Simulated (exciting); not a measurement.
Consider ZnSnO3, space group R3c.

```
Sn Zn O
1.0
     2.67545    1.54467    4.74148
    -2.67545    1.54467    4.74148
     0.00000   -3.08934    4.74148
Sn Zn O
2 2 6
Cartesian
  0.0000 0.0000 7.1385
  0.0000 0.0000 0.0262
  0.0000 0.0000 11.1530
  0.0000 0.0000 4.0408
  0.7643 -1.4300 5.7499
  0.8562 1.3769 5.7499
  -1.6205 0.0531 5.7499
  -1.0549 -1.4916 8.1207
  -0.7643 1.6594 8.1207
  1.8192 -0.1678 8.1207
```

Absorber: atom 1, with 3 O at 2.07 Å and 3 O at 2.13 Å (distorted octahedral, site symmetry 3). Method: exciting, all-electron LAPW+lo, LDA, exchange and screened direct term (singlet BSE), 3×3×3 shifted k points, 40 conduction bands, |G+q| up to 3 bohr⁻¹ (2 in the exchange term), full RPA screening with nempty = 72, Lorentzian half width 1.38 eV.

What does the Sn L₃ spectrum look like, and is there a bound core exciton?

Bound core exciton? Undecided on this mesh: the first bright state (over 5 % of the brightest) lies at -0.10 eV from the Kohn–Sham onset and at -0.76 eV from the lowest bare transition of its own mesh. Maxima (height): 0.4 eV (0.25), 11.8 eV (1.00) and 17.8 eV (0.94).

Energy from the Kohn–Sham onset, core level to the lowest empty state found on the meshes used; Im ε in relative units:

| E (eV) | Im ε |
| --- | --- |
| -7.0 | 0.03 |
| -6.5 | 0.03 |
| -6.0 | 0.03 |
| -5.5 | 0.03 |
| -5.0 | 0.04 |
| -4.5 | 0.04 |
| -4.0 | 0.05 |
| -3.5 | 0.06 |
| -3.0 | 0.07 |
| -2.5 | 0.08 |
| -2.0 | 0.10 |
| -1.5 | 0.12 |
| -1.0 | 0.16 |
| -0.5 | 0.21 |
| 0.0 | 0.24 |
| 0.5 | 0.25 |
| 1.0 | 0.24 |
| 1.5 | 0.23 |
| 2.0 | 0.22 |
| 2.5 | 0.22 |
| 3.0 | 0.22 |
| 3.5 | 0.23 |
| 4.0 | 0.25 |
| 4.5 | 0.27 |
| 5.0 | 0.29 |
| 5.5 | 0.32 |
| 6.0 | 0.36 |
| 6.5 | 0.40 |
| 7.0 | 0.45 |
| 7.5 | 0.52 |
| 8.0 | 0.61 |
| 8.5 | 0.70 |
| 9.0 | 0.78 |
| 9.5 | 0.83 |
| 10.0 | 0.87 |
| 10.5 | 0.91 |
| 11.0 | 0.96 |
| 11.5 | 0.99 |
| 12.0 | 1.00 |
| 12.5 | 0.97 |
| 13.0 | 0.92 |
| 13.5 | 0.86 |
| 14.0 | 0.82 |
| 14.5 | 0.79 |
| 15.0 | 0.78 |
| 15.5 | 0.80 |
| 16.0 | 0.82 |
| 16.5 | 0.86 |
| 17.0 | 0.91 |
| 17.5 | 0.94 |
| 18.0 | 0.94 |
| 18.5 | 0.93 |
| 19.0 | 0.93 |
| 19.5 | 0.92 |
| 20.0 | 0.91 |
| 20.5 | 0.89 |
| 21.0 | 0.86 |

A mesh of 27 points doesn't converge binding energies, and fine structure above the first lines is partly noise of the mesh. Exchange and the short-range direct term aren't converged in the kernel cutoff. The zero comes from the unshifted 3×3×3 ground-state mesh; it is exact only where the band minimum lies on that mesh. The conduction states carry no spin here, so the exchange coupling to the spinor core hole is only partly held. This core level is treated alone, with no coupling to its spin–orbit partner. The Kohn–Sham onset, 3850 eV, is no photon energy (tabulated edge of the element: 3929 eV): the scale needs a rigid shift. No quasiparticle correction widens the gap or stretches the bands. Vibrations and energy-dependent lifetimes are left out. The structure is a Materials Project entry, computed there, and may be a hypothetical form.

Measured cost of this study's runs, whether or not they are used above (exciting, LDA, LAPW, ZnSnO3, 10 atoms, k-mesh 3×3×3), all on 2 MPI ranks of Intel Xeon at 2.70GHz, shared host:

| run | empty bands | runs | wall time |
| --- | --- | --- | --- |
| SCF | – | 2 | 3.9 to 4.8 min each |
| core-level BSE | 40 | 1 | 59 min |

Each time is that of one step. Some steps read the files of earlier runs, which need not all be listed here.

[Banner, clock and machine lines of the logs are left out without a mark of their own.]

[Logs are printed without paths, hosts, clocks, repeated set-up lines and the standing remarks that a program may print on its own settings, such as how far it seeks lower states.]

[Hosts, paths, dates, database ids (printed as entryN), source tags and the programs' standing remarks are cut or masked in the printed files.]
